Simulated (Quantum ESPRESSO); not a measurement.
# MgO (Periclase): functionals and potentials for phonons, part 5 of 7

Wanted: the same phonon run on MgO (Periclase) at several levels.

Quantum ESPRESSO 7.5; DFT LDA, scalar-relativistic, plane waves, PseudoDojo norm-conserving pseudopotentials.

So far. Step 15 (Zone-centre response, PBE, PseudoDojo NC): The acoustic modes at Γ come out as far as 58.7 cm⁻¹ from zero, where they should vanish, a sizeable error of basis and grid; the Born charges miss their sum rule by 5.6e-4 e, which is good. Step 16 (Modes with the sum rule, PBE, PseudoDojo NC): With PBE and PseudoDojo NC the highest optical mode lies at 366 cm⁻¹, -10.5 % from the first level, in a cell 6.8 % larger.

The database entry behind the starting cell differs from later determinations by our own check (about 0.1 % long), so it need not match the best structure at ambient conditions.

### 21. Zone-centre response, PBE+D3(BJ), GBRV ultrasoft

Level of this step: DFT PBE+D3(BJ), scalar-relativistic, plane waves, GBRV ultrasoft pseudopotentials (Quantum ESPRESSO).

It starts from a fresh copy of the ground state of step 19.

Contents of ph.in:

```
phonons
&inputph
   prefix = 'x'
   outdir = './tmp'
   fildyn = 'g.dyn'
   tr2_ph = 1.0d-18
   epsil = .true.
/
0.000000000000 0.000000000000 0.000000000000
```

Launch:

```console
$ OMP_NUM_THREADS=1 mpirun -n 4 ph.x -nk 4 -in ph.in > ph.out
```

What it wrote:

```text
[banners, grids, parts of the stress and lines that vanish by symmetry left out]
[banner, memory and clock lines left out]
Program PHONON v.7.5

[...]
Exchange-correlation= PBE
                           (   1   4   3   4   0   0   0)
[...]
kinetic-energy cut-off    =      45.0000  Ry
     charge density cut-off    =     270.0000  Ry
     convergence threshold     =      1.0E-18
[...]
Exchange-correlation= PBE
                           (   1   4   3   4   0   0   0)
[...]
q = (   0.0000000   0.0000000   0.0000000 )
     49 Sym.Ops. (with q -> -q+G )
     G cutoff =  432.4028  (   9409 G-vectors)     FFT grid: ( 30, 30, 30)
     G cutoff =  288.2685  (   5065 G-vectors)  smooth grid: ( 25, 25, 25)
     number of k points=    72
[...]
Mode symmetry, O_h (m-3m)  point group:
[...]
Dielectric constant
[...]
End of electric fields calculation
          Dielectric constant in cartesian axis
[...]
Ey  (        0.00000        1.98652       -0.00000 )
      Ez  (        0.00000       -0.00000        1.98652 )
           atom    2  O     Mean Z*:       -1.98851
      Ex  (       -1.98851        0.00000        0.00000 )
      Ey  (        0.00000       -1.98851       -0.00000 )
      Ez  (        0.00000        0.00000       -1.98851 )
          Effective charges Sum: Mean:       -0.00200
[...]
Effective charges (d Force / dE) in cartesian axis with asr applied:
           atom    1  Mg    Mean Z*:        1.98752
[...]
atom    2  O     Mean Z*:       -1.98752
[...]
q = (    0.000000000   0.000000000   0.000000000 )
[...]
freq (    1) =      -0.472452 [THz] =     -15.759307 [cm-1]
     freq (    2) =      -0.472452 [THz] =     -15.759307 [cm-1]
     freq (    3) =      -0.472452 [THz] =     -15.759307 [cm-1]
     freq (    4) =      11.885648 [THz] =     396.462546 [cm-1]
     freq (    5) =      11.885648 [THz] =     396.462546 [cm-1]
     freq (    6) =      11.885648 [THz] =     396.462546 [cm-1]
[...]
Mode symmetry, O_h (m-3m)  point group:
     freq (   1-   3) =        -15.8  [cm-1]   --> T_1u G_15  G_4- I
     freq (   4-   6) =        396.5  [cm-1]   --> T_1u G_15  G_4- I
```

Elapsed: 46 s, on 4 MPI ranks of Arm Neoverse V1, shared host; 3.1 min of CPU time.

This step gave:

- miss of the charge sum rule: 0.001990 e
- largest acoustic frequency at the zone centre before the sum rule: -15.76 cm⁻¹
- highest optical zone-centre mode (no LO-TO term): 396.5 cm⁻¹
- lowest optical zone-centre mode: 396.5 cm⁻¹
- mean high-frequency dielectric constant: 3.198
- largest Born charge in size (third of the trace): 1.988 e

Born charge (rows field, columns displacement), before the sum rule (e), principal values of the symmetric part by kind of site:

| atom | atoms with these values | low | middle | high | mean |
| --- | --- | --- | --- | --- | --- |
| Mg1 | 1 | 1.99 | 1.99 | 1.99 | 1.99 |
| O2 | 1 | -1.99 | -1.99 | -1.99 | -1.99 |

In full for O2:

```
-1.99  0.00  0.00
 0.00 -1.99  0.00
 0.00  0.00 -1.99
```

The acoustic modes at Γ come out as far as 15.8 cm⁻¹ from zero, where they should vanish, a sizeable error of basis and grid; the Born charges miss their sum rule by 0.0020 e, which is good.

### 22. Zone-centre analysis, PBE+D3(BJ), GBRV ultrasoft

Contents of dynmat.in:

```
&input
   fildyn = 'g.dyn'
   asr = 'simple'
   fileig = 'dynmat.eig'
   lperm = .true.
/
```

Launch:

```console
$ dynmat.x -in dynmat.in > dynmat.out
```

What it wrote:

```text
[banners, grids, parts of the stress and lines that vanish by symmetry left out]
[banner, memory and clock lines left out]
Program DYNMAT v.7.5

     Reading Dynamical Matrix from file g.dyn
     ...Force constants read
     ...epsilon and Z* read
     A direction for q was not specified:TO-LO splitting will be absent

     Polarizability (A^3 units)
     multiply by 0.577115 for Clausius-Mossotti correction
         3.257927    0.000000   -0.000000
         0.000000    3.257927    0.000000
[...]
IR activities are in (D/A)^2/amu units

# mode   [cm-1]    [THz]      IR
    1     -0.00   -0.0000    0.0000
    2     -0.00   -0.0000    0.0000
    3     -0.00   -0.0000    0.0000
    4    396.78   11.8952    9.4460
    5    396.78   11.8952    9.4460
    6    396.78   11.8952    9.4460

Electronic dielectric permittivity tensor (relative, adimensional)
[...]
... with zone-center polar mode contributions
[...]
0.000000   10.069392    0.000000
         0.000000    0.000000   10.069392
```

Elapsed: 0.45 s, on 1 thread.

This step gave:

```yaml
highest_optical_zone_centre_mode_no_lo_to_term: 396.8 cm⁻¹
lowest_optical_zone_centre_mode: 396.8 cm⁻¹
mean_static_dielectric_constant: 10.07
```

Unit eigenvectors of the mass-weighted matrix after the sum rule; no LO-TO term. The modes at Γ (shares of kinetic energy by element, %):

| mode | frequency (cm⁻¹) | symmetry | Mg % | O % |
| --- | --- | --- | --- | --- |
| 1 | 0.0 | acoustic | 60 | 40 |
| 2 | 0.0 | acoustic | 60 | 40 |
| 3 | 0.0 | acoustic | 60 | 40 |
| 4 | 396.8 | T1u | 40 | 60 |
| 5 | 396.8 | T1u | 40 | 60 |
| 6 | 396.8 | T1u | 40 | 60 |

With PBE+D3(BJ) and GBRV ultrasoft the highest optical mode lies at 397 cm⁻¹, -3.0 % from the first level, in a cell 3.5 % larger.

### 23. Check by a frozen phonon, PBE+D3(BJ), GBRV ultrasoft

The atoms are moved along one mode, by 0.015 Å at most in any Cartesian component, and the restoring forces give its frequency without the response code: a check of the response kernel of this functional.

Contents of frozen.in:

```
&control
   calculation = 'scf'
   prefix = 'x'
   outdir = './tmp'
   pseudo_dir = './pseudo'
   tprnfor = .true.
/
&system
   ibrav = 2
   celldm(1) = 7.95137508
   nat = 2
   ntyp = 2
   ecutwfc = 45.0
   ecutrho = 270.0
   occupations = 'fixed'
   nbnd = 10
   vdw_corr = 'grimme-d3'
   dftd3_version = 4
   dftd3_threebody = .false.
/
&electrons
   conv_thr = 1.0d-11
   mixing_beta = 0.7
   electron_maxstep = 100
/
ATOMIC_SPECIES
 Mg     24.3050  Mg.upf
 O      15.9990  O.upf
ATOMIC_POSITIONS crystal
 Mg     0.002346333  -0.002346333   0.002346333
 O      0.496435096   0.503564904   0.496435096
K_POINTS automatic
 12 12 12 0 0 0
```

Launch:

```console
$ OMP_NUM_THREADS=1 mpirun -n 4 pw.x -nk 4 -in frozen.in > frozen.out
```

What it wrote:

```text
[banners, grids, parts of the stress and lines that vanish by symmetry left out]
[banner, memory and clock lines left out]
Program PWSCF v.7.5

[...]
kinetic-energy cutoff     =      45.0000  Ry
     charge density cutoff     =     270.0000  Ry
     scf convergence threshold =      1.0E-11
[...]
Exchange-correlation= SLA  PW   PBE  PBE
                           (   1   4   3   4   0   0   0)
[...]
8 Sym. Ops. (no inversion) found
[...]
number of k points=   163
[...]
End of self-consistent calculation
[...]
highest occupied, lowest unoccupied level (ev):     7.8615   12.6598
!    total energy              =    -157.91588219 Ry
[...]
convergence has been achieved in   9 iterations
[...]
atom    1 type  1   force =     0.00541836    0.00000000    0.00000000
     atom    2 type  2   force =    -0.00541836    0.00000000    0.00000000
     Total force =     0.007663     Total SCF correction =     0.000000

     XML data file, charge density, pseudopotentials, collected wavefunctions
```

Elapsed: 4.7 s, on 4 MPI ranks.

Read from the output:

* gap on the k-mesh: 4.798 eV
* frequency from the forces: 397.3 cm⁻¹
* frequency from linear response: 396.8 cm⁻¹

The forces give 397.3 cm⁻¹ against 396.8 cm⁻¹ from linear response after the sum rule and 396.5 cm⁻¹ before it.

### 24. Relaxing the cell and atoms, Wu-Cohen GGA, GBRV ultrasoft

The potential files stay those of the level before; they were made for another functional, which input_dft overrides.

This step: DFT Wu-Cohen GGA, scalar-relativistic, plane waves, GBRV ultrasoft pseudopotentials (Quantum ESPRESSO 7.5).

Contents of relax.in:

```
&control
   calculation = 'vc-relax'
   prefix = 'x'
   outdir = './tmp'
   pseudo_dir = './pseudo'
   tprnfor = .true.
   tstress = .true.
   forc_conv_thr = 2.0d-05
   etot_conv_thr = 1.0d-07
   nstep = 40
/
&system
   ibrav = 2
   celldm(1) = 7.86187509
   nat = 2
   ntyp = 2
   ecutwfc = 54
   ecutrho = 324.0
   input_dft = 'wc'
   occupations = 'fixed'
   nbnd = 10
/
&electrons
   conv_thr = 1.0d-11
   mixing_beta = 0.7
   electron_maxstep = 100
/
&ions
/
&cell
   press_conv_thr = 0.2
/
ATOMIC_SPECIES
 Mg     24.3050  Mg.upf
 O      15.9990  O.upf
ATOMIC_POSITIONS crystal
 Mg     0.000000000   0.000000000   0.000000000
 O      0.500000000   0.500000000   0.500000000
K_POINTS automatic
 10 10 10 0 0 0
```

Launch:

```console
$ OMP_NUM_THREADS=1 mpirun -n 4 pw.x -nk 4 -in relax.in > relax.out
```

What it wrote:

```text
[banners, grids, parts of the stress and lines that vanish by symmetry left out]
[banner, memory and clock lines left out]
Program PWSCF v.7.5

[...]
Exchange-correlation= WC
                           (   1   4  11   4   0   0   0)
[...]
kinetic-energy cutoff     =      54.0000  Ry
     charge density cutoff     =     324.0000  Ry
     scf convergence threshold =      1.0E-11
[...]
energy convergence thresh.=      1.0E-07
     force convergence thresh. =      2.0E-05
     press convergence thresh. =      2.0E-01
     Exchange-correlation= WC
                           (   1   4  11   4   0   0   0)
[...]
48 Sym. Ops., with inversion, found
[...]
number of k points=    47
[...]
End of self-consistent calculation
[...]
highest occupied, lowest unoccupied level (ev):     8.1590   13.1643
!    total energy              =    -157.68236456 Ry
[...]
kinetic-energy cutoff     =      54.0000  Ry
     charge density cutoff     =     324.0000  Ry
     scf convergence threshold =      1.0E-13
[...]
press convergence thresh. =      2.0E-01
     Exchange-correlation= WC
                           (   1   4  11   4   0   0   0)
[...]
48 Sym. Ops., with inversion, found
[...]
number of k points=    47
[...]
End of self-consistent calculation
[...]
highest occupied, lowest unoccupied level (ev):     7.6341   12.2219
!    total energy              =    -157.68372000 Ry
[...]
convergence has been achieved in  11 iterations
[...]
atom    1 type  1   force =    -0.00000000   -0.00000000   -0.00000000
     atom    2 type  2   force =     0.00000000    0.00000000    0.00000000
     Total force =     0.000000     Total SCF correction =     0.000000
[...]
total   stress  (Ry/bohr**3)                   (kbar)     P=        0.39
[...]
XML data file, charge density, pseudopotentials, collected wavefunctions
```

Elapsed: 9.8 s, on 4 MPI ranks; 39 s of CPU time.

Relaxation path:

| step | energy less that of the first step (eV) | largest force (eV/Å) | pressure (GPa) | volume (Å³) |
| --- | --- | --- | --- | --- |
| 1 | 0.0000 | 0.0000 | 7.32 | 18.00 |
| 2 | -0.0170 | 0.0000 | 0.88 | 18.68 |
| 3 | -0.0173 | 0.0000 | 0.06 | 18.78 |
| 4 | -0.0173 | 0.0000 | 0.00 | 18.79 |
| 5 | -0.0184 | 0.0000 | 0.04 | 18.79 |

| conventional cell, symmetrised | before | after | change |
| --- | --- | --- | --- |
| a (Å) | 4.160 | 4.220 | +1.4 % |
| b (Å) | 4.160 | 4.220 | +1.4 % |
| c (Å) | 4.160 | 4.220 | +1.4 % |
| volume (Å³/atom) | 9.00 | 9.39 | +4.4 % |

Final coordinates:

```
Mg O
1.0
    -2.10994    0.00000    2.10994
     0.00000    2.10994    2.10994
    -2.10994    2.10994    0.00000
Mg O
1 1
Cartesian
  0.0000 0.0000 0.0000
  -2.1099 2.1099 2.1099
```

Read from the output:

| Property | Result |
| --- | --- |
| volume per atom | 9.393 Å³ |
| pressure | 0.039 GPa |
| gap on the k-mesh | 4.588 eV |

The volume changes by +4.4 % from the cell with which this run began.

### 25. Ground state, Wu-Cohen GGA, GBRV ultrasoft

Contents of scf.in:

```
&control
   calculation = 'scf'
   prefix = 'x'
   outdir = './tmp'
   pseudo_dir = './pseudo'
   tprnfor = .true.
   tstress = .true.
/
&system
   ibrav = 2
   celldm(1) = 7.97441201
   nat = 2
   ntyp = 2
   ecutwfc = 45.0
   ecutrho = 270.0
   input_dft = 'wc'
   occupations = 'fixed'
   nbnd = 10
/
&electrons
   conv_thr = 1.0d-12
   mixing_beta = 0.7
   electron_maxstep = 100
/
ATOMIC_SPECIES
 Mg     24.3050  Mg.upf
 O      15.9990  O.upf
ATOMIC_POSITIONS crystal
 Mg     0.000000000   0.000000000   0.000000000
 O      0.500000000   0.500000000   0.500000000
K_POINTS automatic
 12 12 12 0 0 0
```

Launch:

```console
$ OMP_NUM_THREADS=1 mpirun -n 4 pw.x -nk 4 -in scf.in > scf.out
```

What it wrote:

```text
[banners, grids, parts of the stress and lines that vanish by symmetry left out]
[banner, memory and clock lines left out]
Program PWSCF v.7.5

[...]
Exchange-correlation= WC
                           (   1   4  11   4   0   0   0)
[...]
kinetic-energy cutoff     =      45.0000  Ry
     charge density cutoff     =     270.0000  Ry
     scf convergence threshold =      1.0E-12
[...]
Exchange-correlation= WC
                           (   1   4  11   4   0   0   0)
[...]
48 Sym. Ops., with inversion, found
[...]
number of k points=    72
[...]
End of self-consistent calculation
[...]
highest occupied, lowest unoccupied level (ev):     7.6352   12.2228
!    total energy              =    -157.68306535 Ry
[...]
convergence has been achieved in  10 iterations
[...]
atom    1 type  1   force =     0.00000000    0.00000000    0.00000000
     atom    2 type  2   force =    -0.00000000   -0.00000000   -0.00000000
     Total force =     0.000000     Total SCF correction =     0.000000
[...]
total   stress  (Ry/bohr**3)                   (kbar)     P=        0.46
[...]
XML data file, charge density, pseudopotentials, collected wavefunctions
```

Elapsed: 3.1 s, on 4 MPI ranks.

This step gave:

| Property | Result |
| --- | --- |
| pressure | 0.04600 GPa |

### 26. Linear response at Γ, Wu-Cohen GGA, GBRV ultrasoft

It starts from a fresh copy of the ground state of step 25.

ph.in is that of step 21.

Launch:

```console
$ OMP_NUM_THREADS=1 mpirun -n 4 ph.x -nk 4 -in ph.in > ph.out
```

What it wrote:

```text
[banners, grids, parts of the stress and lines that vanish by symmetry left out]
[banner, memory and clock lines left out]
Program PHONON v.7.5

[...]
Exchange-correlation= WC
                           (   1   4  11   4   0   0   0)
[...]
kinetic-energy cut-off    =      45.0000  Ry
     charge density cut-off    =     270.0000  Ry
     convergence threshold     =      1.0E-18
[...]
Exchange-correlation= WC
                           (   1   4  11   4   0   0   0)
[...]
q = (   0.0000000   0.0000000   0.0000000 )
     49 Sym.Ops. (with q -> -q+G )
     G cutoff =  434.9120  (   9409 G-vectors)     FFT grid: ( 30, 30, 30)
     G cutoff =  289.9413  (   5065 G-vectors)  smooth grid: ( 25, 25, 25)
     number of k points=    72
[...]
Mode symmetry, O_h (m-3m)  point group:
[...]
Dielectric constant
[...]
End of electric fields calculation
          Dielectric constant in cartesian axis
[...]
Ey  (        0.00000        1.98769        0.00000 )
      Ez  (        0.00000       -0.00000        1.98769 )
           atom    2  O     Mean Z*:       -1.98904
      Ex  (       -1.98904        0.00000       -0.00000 )
      Ey  (        0.00000       -1.98904       -0.00000 )
      Ez  (       -0.00000        0.00000       -1.98904 )
          Effective charges Sum: Mean:       -0.00135
[...]
Effective charges (d Force / dE) in cartesian axis with asr applied:
           atom    1  Mg    Mean Z*:        1.98837
[...]
atom    2  O     Mean Z*:       -1.98837
[...]
q = (    0.000000000   0.000000000   0.000000000 )
[...]
freq (    1) =      -0.186355 [THz] =      -6.216134 [cm-1]
     freq (    2) =      -0.186355 [THz] =      -6.216134 [cm-1]
     freq (    3) =      -0.186355 [THz] =      -6.216134 [cm-1]
     freq (    4) =      11.503525 [THz] =     383.716279 [cm-1]
     freq (    5) =      11.503525 [THz] =     383.716279 [cm-1]
     freq (    6) =      11.503525 [THz] =     383.716279 [cm-1]
[...]
Mode symmetry, O_h (m-3m)  point group:
     freq (   1-   3) =         -6.2  [cm-1]   --> T_1u G_15  G_4- I
     freq (   4-   6) =        383.7  [cm-1]   --> T_1u G_15  G_4- I
```

Elapsed: 48 s, on 4 MPI ranks; 3.2 min of CPU time.

Numbers from this step:

- miss of the charge sum rule: 0.001350 e
- largest acoustic frequency at the zone centre before the sum rule: -6.22 cm⁻¹
- highest optical zone-centre mode (no LO-TO term): 383.7 cm⁻¹
- lowest optical zone-centre mode: 383.7 cm⁻¹
- mean high-frequency dielectric constant: 3.248
- largest Born charge in size (third of the trace): 1.989 e

Born charge (rows field, columns displacement), before the sum rule (e), principal values of the symmetric part by kind of site:

| atom | atoms with these values | low | middle | high | mean |
| --- | --- | --- | --- | --- | --- |
| Mg1 | 1 | 1.99 | 1.99 | 1.99 | 1.99 |
| O2 | 1 | -1.99 | -1.99 | -1.99 | -1.99 |

In full for O2:

```
-1.99  0.00  0.00
 0.00 -1.99  0.00
 0.00  0.00 -1.99
```

The acoustic modes at Γ come out as far as 6.2 cm⁻¹ from zero, where they should vanish, a small numerical error; the Born charges miss their sum rule by 0.0013 e, which is good.

### 27. Zone-centre analysis, Wu-Cohen GGA, GBRV ultrasoft

dynmat.in is that of step 22.

Launch:

```console
$ dynmat.x -in dynmat.in > dynmat.out
```

What it wrote:

```text
[banners, grids, parts of the stress and lines that vanish by symmetry left out]
[banner, memory and clock lines left out]
Program DYNMAT v.7.5

     Reading Dynamical Matrix from file g.dyn
     ...Force constants read
     ...epsilon and Z* read
     A direction for q was not specified:TO-LO splitting will be absent

     Polarizability (A^3 units)
     multiply by 0.571613 for Clausius-Mossotti correction
         3.361133   -0.000000   -0.000000
        -0.000000    3.361133    0.000000
[...]
IR activities are in (D/A)^2/amu units

# mode   [cm-1]    [THz]      IR
    1     -0.00   -0.0000    0.0000
    2     -0.00   -0.0000    0.0000
    3      0.00    0.0000    0.0000
    4    383.76   11.5048    9.4541
    5    383.76   11.5048    9.4541
    6    383.76   11.5048    9.4541

Electronic dielectric permittivity tensor (relative, adimensional)
[...]
... with zone-center polar mode contributions
[...]
0.000000   10.536437    0.000000
        -0.000000    0.000000   10.536437
```

Elapsed: 0.46 s, on 1 thread.

Read from the output:

| Item | Value |
| --- | --- |
| highest optical zone-centre mode (no LO-TO term) | 383.8 cm⁻¹ |
| lowest optical zone-centre mode | 383.8 cm⁻¹ |
| mean static dielectric constant | 10.54 |

Unit eigenvectors of the mass-weighted matrix after the sum rule; no LO-TO term. Modes at Γ, with each element's share of the kinetic energy:

| mode | frequency (cm⁻¹) | symmetry | Mg % | O % |
| --- | --- | --- | --- | --- |
| 1 | 0.0 | acoustic | 60 | 40 |
| 2 | 0.0 | acoustic | 60 | 40 |
| 3 | 0.0 | acoustic | 60 | 40 |
| 4 | 383.8 | T1u | 40 | 60 |
| 5 | 383.8 | T1u | 40 | 60 |
| 6 | 383.8 | T1u | 40 | 60 |

With Wu-Cohen GGA and GBRV ultrasoft the highest optical mode lies at 384 cm⁻¹, -6.2 % from the first level, in a cell 4.4 % larger.

### 28. Check by a frozen phonon, Wu-Cohen GGA, GBRV ultrasoft

The atoms are moved along one mode, by 0.015 Å at most in any Cartesian component, and the restoring forces give its frequency without the response code: a check of the response kernel of this functional.

Contents of frozen.in:

```
&control
   calculation = 'scf'
   prefix = 'x'
   outdir = './tmp'
   pseudo_dir = './pseudo'
   tprnfor = .true.
/
&system
   ibrav = 2
   celldm(1) = 7.97441201
   nat = 2
   ntyp = 2
   ecutwfc = 45.0
   ecutrho = 270.0
   input_dft = 'wc'
   occupations = 'fixed'
   nbnd = 10
/
&electrons
   conv_thr = 1.0d-11
   mixing_beta = 0.7
   electron_maxstep = 100
/
ATOMIC_SPECIES
 Mg     24.3050  Mg.upf
 O      15.9990  O.upf
ATOMIC_POSITIONS crystal
 Mg     0.001676877  -0.001676877   0.003003246
 O      0.497452636   0.502547364   0.495438153
K_POINTS automatic
 12 12 12 0 0 0
```

Launch:

```console
$ OMP_NUM_THREADS=1 mpirun -n 4 pw.x -nk 4 -in frozen.in > frozen.out
```

What it wrote:

```text
[banners, grids, parts of the stress and lines that vanish by symmetry left out]
[banner, memory and clock lines left out]
Program PWSCF v.7.5

[...]
Exchange-correlation= WC
                           (   1   4  11   4   0   0   0)
[...]
kinetic-energy cutoff     =      45.0000  Ry
     charge density cutoff     =     270.0000  Ry
     scf convergence threshold =      1.0E-11
[...]
Exchange-correlation= WC
                           (   1   4  11   4   0   0   0)
[...]
2 Sym. Ops. (no inversion) found
[...]
number of k points=   476
[...]
End of self-consistent calculation
[...]
highest occupied, lowest unoccupied level (ev):     7.6346   12.2220
!    total energy              =    -157.68293678 Ry
[...]
convergence has been achieved in   9 iterations
[...]
atom    1 type  1   force =     0.00507517   -0.00142897    0.00000000
     atom    2 type  2   force =    -0.00507517    0.00142897    0.00000000
     Total force =     0.007456     Total SCF correction =     0.000001

     XML data file, charge density, pseudopotentials, collected wavefunctions
```

Wall time 12 s (4 MPI ranks).

This step gave:

```
gap on the k-mesh              : 4.587 eV
frequency from the forces      : 384.4 cm⁻¹
frequency from linear response : 383.8 cm⁻¹
```

The forces give 384.4 cm⁻¹ against 383.8 cm⁻¹ from linear response after the sum rule.

[end of part 5 of 7]

[Host names and launcher messages were left out of these logs when they were recorded.]

[Logs are printed without paths, hosts, clocks, repeated set-up lines and the standing remarks that a program may print on its own settings, such as how far it seeks lower states.]

[Hosts, paths, dates, database ids (printed as entryN), source tags and the programs' standing remarks are cut or masked in the printed files.]
